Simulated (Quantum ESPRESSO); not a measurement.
# The valence band of BaZrO3 as photoemission sees it, part 16 of 18

Aim: the valence spectrum of BaZrO3 from He I to hard X-rays, and which orbitals make each feature.

Quantum ESPRESSO 7.5; DFT, PBE, plane waves, ultrasoft GBRV pseudopotentials, scalar-relativistic (the session's first sound run).

So far. Step 13 (With PBEsol: bands): At this level the gap is 3.15 eV on the path. Step 14 (A coarser DOS mesh: self-consistent run): The run ends at a pressure of 4.55 GPa.

### 17. Other settings: self-consistent run: degauss = 0.01029

This step: DFT, PBE, plane waves, ultrasoft GBRV pseudopotentials, scalar-relativistic; changed: degauss = 0.01029 (Quantum ESPRESSO 7.5).

Some settings are changed to see whether the read-outs move.

scf.in reads:

```
&control
  calculation = 'scf'
  prefix = 'pes'
  outdir = './tmp'
  pseudo_dir = './pp'
  tprnfor = .true.
  tstress = .true.
/
&system
  ibrav = 0
  nat = 5
  ntyp = 3
  ecutwfc = 40.0
  ecutrho = 200.0
  occupations = 'smearing'
  nbnd = 34
  smearing = 'fd'
  degauss = 0.01029
/
&electrons
  conv_thr = 3e-08
  mixing_beta = 0.5
  electron_maxstep = 120
/
ATOMIC_SPECIES
Ba 137.3270 ba_pbe_v1.uspp.F.UPF
Zr 91.2240 zr_pbe_v1.uspp.F.UPF
O 15.9990 o_pbe_v1.2.uspp.F.UPF
CELL_PARAMETERS angstrom
 4.191340000 0.000000000 0.000000000
 0.000000000 4.191340000 0.000000000
 0.000000000 0.000000000 4.191340000
ATOMIC_POSITIONS crystal
Ba 0.000000000 0.000000000 0.000000000
Zr 0.500000000 0.500000000 0.500000000
O 0.500000000 0.500000000 0.000000000
O 0.500000000 0.000000000 0.500000000
O 0.000000000 0.500000000 0.500000000
K_POINTS automatic
6 6 6 0 0 0
```

Run with:

```
> OMP_NUM_THREADS=1 mpirun -n 4 pw.x -nk 4 -in scf.in > scf.out
```

Output:

```text
[banner, memory and clock lines left out]
Program PWSCF v.7.5 starts

          URL

     Message from routine setup:
     using ibrav=0 with symmetry is DISCOURAGED, use correct ibrav instead

     G-vector sticks info

     bravais-lattice index     =            0
     lattice parameter (alat)  =       7.9205  a.u.
     unit-cell volume          =     496.8843 (a.u.)^3
     number of atoms/cell      =            5
     number of atomic types    =            3
     number of electrons       =        40.00
     number of Kohn-Sham states=           34
     kinetic-energy cutoff     =      40.0000  Ry
     charge density cutoff     =     200.0000  Ry
     scf convergence threshold =      3.0E-08
     mixing beta               =       0.5000
     number of iterations used =            8  plain     mixing
     Exchange-correlation= SLA  PW   PBE  PBE
                           (   1   4   3   4   0   0   0)

     celldm(1)=   7.920485  celldm(2)=   0.000000  celldm(3)=   0.000000
     celldm(4)=   0.000000  celldm(5)=   0.000000  celldm(6)=   0.000000

     crystal axes: (cart. coord. in units of alat)
               a(1) = (   1.000000   0.000000   0.000000 )
               a(2) = (   0.000000   1.000000   0.000000 )
               a(3) = (   0.000000   0.000000   1.000000 )

     reciprocal axes: (cart. coord. in units 2 pi/alat)
               b(1) = (  1.000000  0.000000  0.000000 )
               b(2) = (  0.000000  1.000000  0.000000 )
               b(3) = (  0.000000  0.000000  1.000000 )

     PseudoPot. # 1 for Ba read from file:
     ./pp/ba_pbe_v1.uspp.F.UPF
     Pseudo is Ultrasoft + core correction, Zval = 10.0
     Generated by new atomic code, or converted to UPF format
     Using radial grid of  907 points,  7 beta functions with:
                l(1) =   0
                l(2) =   0
                l(3) =   1
                l(4) =   1
                l(5) =   2
                l(6) =   2
                l(7) =   3
     Q(r) pseudized with  6 coefficients,  rinner =    1.700   1.700   1.700
                                                       1.700   1.700   1.700
                                                       1.700

     PseudoPot. # 2 for Zr read from file:
     ./pp/zr_pbe_v1.uspp.F.UPF
     Pseudo is Ultrasoft + core correction, Zval = 12.0
     Generated by new atomic code, or converted to UPF format
     Using radial grid of  887 points,  6 beta functions with:
                l(1) =   0
                l(2) =   0
                l(3) =   1
                l(4) =   1
                l(5) =   2
                l(6) =   2
     Q(r) pseudized with  6 coefficients,  rinner =    1.200   1.200   1.200
                                                       1.200   1.200

     PseudoPot. # 3 for O  read from file:
     ./pp/o_pbe_v1.2.uspp.F.UPF
     Pseudo is Ultrasoft + core correction, Zval =  6.0
     Generated by new atomic code, or converted to UPF format
     Using radial grid of  737 points,  5 beta functions with:
                l(1) =   0
                l(2) =   0
                l(3) =   1
                l(4) =   1
                l(5) =   2
     Q(r) pseudized with  8 coefficients,  rinner =    0.900   0.900   0.900
                                                       0.900   0.900

     atomic species   valence    mass     pseudopotential
     Ba               10.00   137.32700     Ba( 1.00)
     Zr               12.00    91.22400     Zr( 1.00)
     O                 6.00    15.99900     O ( 1.00)

     48 Sym. Ops., with inversion, found

   Cartesian axes

     site n.     atom                  positions (alat units)
         1        Ba     tau(   1) = (   0.0000000   0.0000000   0.0000000  )
         2        Zr     tau(   2) = (   0.5000000   0.5000000   0.5000000  )
         3        O      tau(   3) = (   0.5000000   0.5000000   0.0000000  )
         4        O      tau(   4) = (   0.5000000   0.0000000   0.5000000  )
         5        O      tau(   5) = (   0.0000000   0.5000000   0.5000000  )

     number of k points=    20  Fermi-Dirac smearing, width (Ry)=  0.0103
                       cart. coord. in units 2pi/alat
        k(    1) = (   0.0000000   0.0000000   0.0000000), wk =   0.0092593
        k(    2) = (   0.0000000   0.0000000   0.1666667), wk =   0.0555556
        k(    3) = (   0.0000000   0.0000000   0.3333333), wk =   0.0555556
        k(    4) = (   0.0000000   0.0000000  -0.5000000), wk =   0.0277778
        k(    5) = (   0.0000000   0.1666667   0.1666667), wk =   0.1111111
        k(    6) = (   0.0000000   0.1666667   0.3333333), wk =   0.2222222
        k(    7) = (   0.0000000   0.1666667  -0.5000000), wk =   0.1111111
        k(    8) = (   0.0000000   0.3333333   0.3333333), wk =   0.1111111
        k(    9) = (   0.0000000   0.3333333  -0.5000000), wk =   0.1111111
        k(   10) = (   0.0000000  -0.5000000  -0.5000000), wk =   0.0277778
        k(   11) = (   0.1666667   0.1666667   0.1666667), wk =   0.0740741
        k(   12) = (   0.1666667   0.1666667   0.3333333), wk =   0.2222222
        k(   13) = (   0.1666667   0.1666667  -0.5000000), wk =   0.1111111
        k(   14) = (   0.1666667   0.3333333   0.3333333), wk =   0.2222222
        k(   15) = (   0.1666667   0.3333333  -0.5000000), wk =   0.2222222
        k(   16) = (   0.1666667  -0.5000000  -0.5000000), wk =   0.0555556
        k(   17) = (   0.3333333   0.3333333   0.3333333), wk =   0.0740741
        k(   18) = (   0.3333333   0.3333333  -0.5000000), wk =   0.1111111
        k(   19) = (   0.3333333  -0.5000000  -0.5000000), wk =   0.0555556
        k(   20) = (  -0.5000000  -0.5000000  -0.5000000), wk =   0.0092593

     Dense  grid:    23703 G-vectors     FFT dimensions: (  36,  36,  36)

     Smooth grid:    17071 G-vectors     FFT dimensions: (  32,  32,  32)

     Check: negative core charge=   -0.000003

     Initial potential from superposition of free atoms

     starting charge      39.9828, renormalised to      40.0000

     negative rho (up, down):  1.585E-01 0.000E+00
     Starting wfcs are   38 randomized atomic wfcs

     per-process dynamical memory:    44.4 Mb

     Self-consistent Calculation

     iteration #  1     ecut=    40.00 Ry     beta= 0.50
     Davidson diagonalization with overlap
     ethr =  1.00E-02,  avg # of iterations =  5.5

     negative rho (up, down):  1.576E-01 0.000E+00

     total energy              =    -266.49981891 Ry
     estimated scf accuracy    <       1.58090328 Ry

     iteration #  2     ecut=    40.00 Ry     beta= 0.50
     Davidson diagonalization with overlap
     ethr =  3.95E-03,  avg # of iterations =  2.4

     negative rho (up, down):  1.571E-01 0.000E+00

     total energy              =    -266.90810883 Ry
     estimated scf accuracy    <       0.97287731 Ry

     iteration #  3     ecut=    40.00 Ry     beta= 0.50
     Davidson diagonalization with overlap
     ethr =  2.43E-03,  avg # of iterations =  2.1

     negative rho (up, down):  1.573E-01 0.000E+00

     total energy              =    -267.09552190 Ry
     estimated scf accuracy    <       0.01830678 Ry

     iteration #  4     ecut=    40.00 Ry     beta= 0.50
     Davidson diagonalization with overlap
     ethr =  4.58E-05,  avg # of iterations =  5.8

     negative rho (up, down):  1.574E-01 0.000E+00

     total energy              =    -267.09838954 Ry
     estimated scf accuracy    <       0.00136191 Ry

     iteration #  5     ecut=    40.00 Ry     beta= 0.50
     Davidson diagonalization with overlap
     c_bands:  1 eigenvalues not converged
     ethr =  3.40E-06,  avg # of iterations =  8.1

     negative rho (up, down):  1.573E-01 0.000E+00

     total energy              =    -267.09828616 Ry
     estimated scf accuracy    <       0.00036128 Ry

     iteration #  6     ecut=    40.00 Ry     beta= 0.50
     Davidson diagonalization with overlap
     ethr =  9.03E-07,  avg # of iterations =  2.6

     negative rho (up, down):  1.573E-01 0.000E+00

     total energy              =    -267.09839088 Ry
     estimated scf accuracy    <       0.00008815 Ry

     iteration #  7     ecut=    40.00 Ry     beta= 0.50
     Davidson diagonalization with overlap
     ethr =  2.20E-07,  avg # of iterations =  2.0

     negative rho (up, down):  1.573E-01 0.000E+00

     total energy              =    -267.09840965 Ry
     estimated scf accuracy    <       0.00000135 Ry

     iteration #  8     ecut=    40.00 Ry     beta= 0.50
     Davidson diagonalization with overlap
     ethr =  3.37E-09,  avg # of iterations =  2.0

     negative rho (up, down):  1.573E-01 0.000E+00

     total energy              =    -267.09841001 Ry
     estimated scf accuracy    <       0.00000006 Ry

     iteration #  9     ecut=    40.00 Ry     beta= 0.50
     Davidson diagonalization with overlap
     ethr =  1.52E-10,  avg # of iterations =  2.1

     negative rho (up, down):  1.573E-01 0.000E+00

     End of self-consistent calculation

          k = 0.0000 0.0000 0.0000 (  2103 PWs)   bands (ev):

   -37.0615 -15.2507 -15.2269 -15.2269 -15.2269  -6.3688  -6.0879  -6.0879
    -0.3952  -0.3952  -0.3952   8.5077   8.5077   8.5077   8.9500   8.9500
     8.9500   9.7353   9.7353   9.7353  13.1771  13.1771  13.1771  14.6854
    14.6854  15.9216  17.4257  17.4257  18.5215  18.5215  18.5215  20.4764
    20.8340  20.8341

          k = 0.0000 0.0000 0.1667 (  2108 PWs)   bands (ev):

   -37.0608 -15.3832 -15.2251 -15.2251 -15.1415  -6.3756  -6.0818  -5.9030
    -0.3777  -0.3777  -0.3444   8.0619   8.4175   8.4175   8.7113   8.7113
     8.7640   9.0913   9.6491   9.6491  13.2611  13.7747  13.7747  15.1009
    15.1175  16.4993  17.4262  18.1893  18.2487  18.6184  18.6185  20.6380
    20.6459  20.8754

          k = 0.0000 0.0000 0.3333 (  2108 PWs)   bands (ev):

   -37.0594 -15.5314 -15.2216 -15.2216 -15.0825  -6.4809  -6.0696  -5.4083
    -0.3423  -0.3423  -0.2438   6.9111   8.1930   8.1930   8.3533   8.3533
     8.4061   8.4381   9.5419   9.5419  13.4491  14.9752  14.9752  15.9670
    16.0954  17.4208  17.6117  17.8299  18.6578  18.6578  19.5065  20.3471
    20.5723  20.8593

          k = 0.0000 0.0000-0.5000 (  2104 PWs)   bands (ev):

   -37.0587 -15.5954 -15.2198 -15.2198 -15.0609  -6.5407  -6.0635  -5.1329
    -0.3243  -0.3243  -0.1940   6.3085   8.0593   8.0593   8.1819   8.2228
     8.2228   8.2923   9.5053   9.5053  13.5563  15.6602  15.6602  16.4510
    16.7092  17.3406  17.4072  18.5405  18.5405  18.7851  19.4696  20.3718
    20.8752  20.8758

          k = 0.0000 0.1667 0.1667 (  2107 PWs)   bands (ev):

[...]
20.6717  20.7005

          k = 0.0000 0.1667 0.3333 (  2123 PWs)   bands (ev):

[...]
20.6731  20.6905

          k = 0.0000 0.1667-0.5000 (  2120 PWs)   bands (ev):

[...]
20.6890  20.8051

          k = 0.0000 0.3333 0.3333 (  2135 PWs)   bands (ev):

[...]
20.4096  20.8431

          k = 0.0000 0.3333-0.5000 (  2126 PWs)   bands (ev):

[...]
20.3734  20.7064

          k = 0.0000-0.5000-0.5000 (  2160 PWs)   bands (ev):

[...]
20.4272  20.4272

          k = 0.1667 0.1667 0.1667 (  2124 PWs)   bands (ev):

[...]
20.6909  20.6909

          k = 0.1667 0.1667 0.3333 (  2134 PWs)   bands (ev):

[...]
20.6081  20.6658

          k = 0.1667 0.1667-0.5000 (  2106 PWs)   bands (ev):

[...]
20.6666  20.6721

          k = 0.1667 0.3333 0.3333 (  2114 PWs)   bands (ev):

[...]
20.5845  20.7408

          k = 0.1667 0.3333-0.5000 (  2114 PWs)   bands (ev):

[...]
20.6569  20.8069

          k = 0.1667-0.5000-0.5000 (  2120 PWs)   bands (ev):

[...]
20.7325  20.8534

          k = 0.3333 0.3333 0.3333 (  2124 PWs)   bands (ev):

[...]
20.9202  20.9204

          k = 0.3333 0.3333-0.5000 (  2140 PWs)   bands (ev):

[...]
20.9291  20.9378

          k = 0.3333-0.5000-0.5000 (  2136 PWs)   bands (ev):

   -37.0538 -15.4576 -15.4576 -15.3972 -15.1291  -5.4375  -5.1829  -5.1829
    -0.7859  -0.7859  -0.7329   6.2237   6.3459   6.9713   7.1447   7.4724
     7.4724   9.6937   9.6937   9.9272  16.0800  16.0800  16.1553  16.8488
    17.1368  17.1368  18.4596  19.2992  20.0571  20.0571  20.2641  20.3909
    21.0574  21.2844

          k =-0.5000-0.5000-0.5000 (  2176 PWs)   bands (ev):

   -37.0531 -15.4552 -15.4552 -15.4552 -15.1200  -5.1539  -5.1539  -5.1539
    -0.8876  -0.8876  -0.8876   6.2275   6.2275   6.4710   7.4372   7.4372
     7.4372   9.9416   9.9416   9.9416  16.0092  16.0092  16.0092  16.9390
    16.9390  16.9390  19.1903  19.1903  20.1894  20.1894  20.1894  20.3582
    20.6398  21.1179

     the Fermi energy is    11.6750 ev

!    total energy              =    -267.09841002 Ry
     estimated scf accuracy    <          4.3E-09 Ry
     smearing contrib. (-TS)   =      -0.00000045 Ry
     internal energy E=F+TS    =    -267.09840957 Ry

     The total energy is F=E-TS. E is the sum of the following terms:
     one-electron contribution =     -51.35132508 Ry
     hartree contribution      =      50.03121858 Ry
     xc contribution           =     -67.78934609 Ry
     ewald contribution        =    -197.98895698 Ry

     convergence has been achieved in   9 iterations

     negative rho (up, down):  1.573E-01 0.000E+00

     Forces acting on atoms (cartesian axes, Ry/au):

     atom    1 type  1   force =     0.00000000    0.00000000    0.00000000
     atom    2 type  2   force =     0.00000000    0.00000000    0.00000000
     atom    3 type  3   force =     0.00000000    0.00000000    0.00000000
     atom    4 type  3   force =     0.00000000    0.00000000    0.00000000
     atom    5 type  3   force =     0.00000000    0.00000000    0.00000000

     Total force =     0.000000     Total SCF correction =     0.000000

     Computing stress (Cartesian axis) and pressure

     negative rho (up, down):  1.573E-01 0.000E+00
          total   stress  (Ry/bohr**3)                   (kbar)     P=       45.55
   0.00030964   0.00000000   0.00000000           45.55        0.00        0.00
   0.00000000   0.00030964   0.00000000            0.00       45.55        0.00
   0.00000000   0.00000000   0.00030964            0.00        0.00       45.55

     XML data file, charge density, pseudopotentials, collected wavefunctions

                                        0.00s GPU  (     221 calls)
```

It took 8.1 s on 4 MPI ranks of Intel Xeon at 2.80GHz (Skylake/Cascade Lake), shared host; 32 s of CPU time.

Numbers from this step:

```
Fermi energy : 11.68 eV
pressure     : 4.555 GPa
```

Against step 2 (now smearing width 0.14 eV), the free energy stays within 0.05 meV an atom and the gap on the k-mesh stays at 3.24 eV.

[end of part 16 of 18]

[Logs are printed without paths, hosts, clocks, repeated set-up lines and the standing remarks that a program may print on its own settings, such as how far it seeks lower states.]

[Hosts, paths, dates, database ids (printed as entryN), source tags and the programs' standing remarks are cut or masked in the printed files.]

[Maps of the electrostatic potential energy from the unnamed code leave out the sawtooth potential of an applied field or a dipole correction, so their vacuum need not be flat; work functions include it.]

[Peak lists hold at most the 14 tallest peaks of each spectrum; further lines can be left out.]
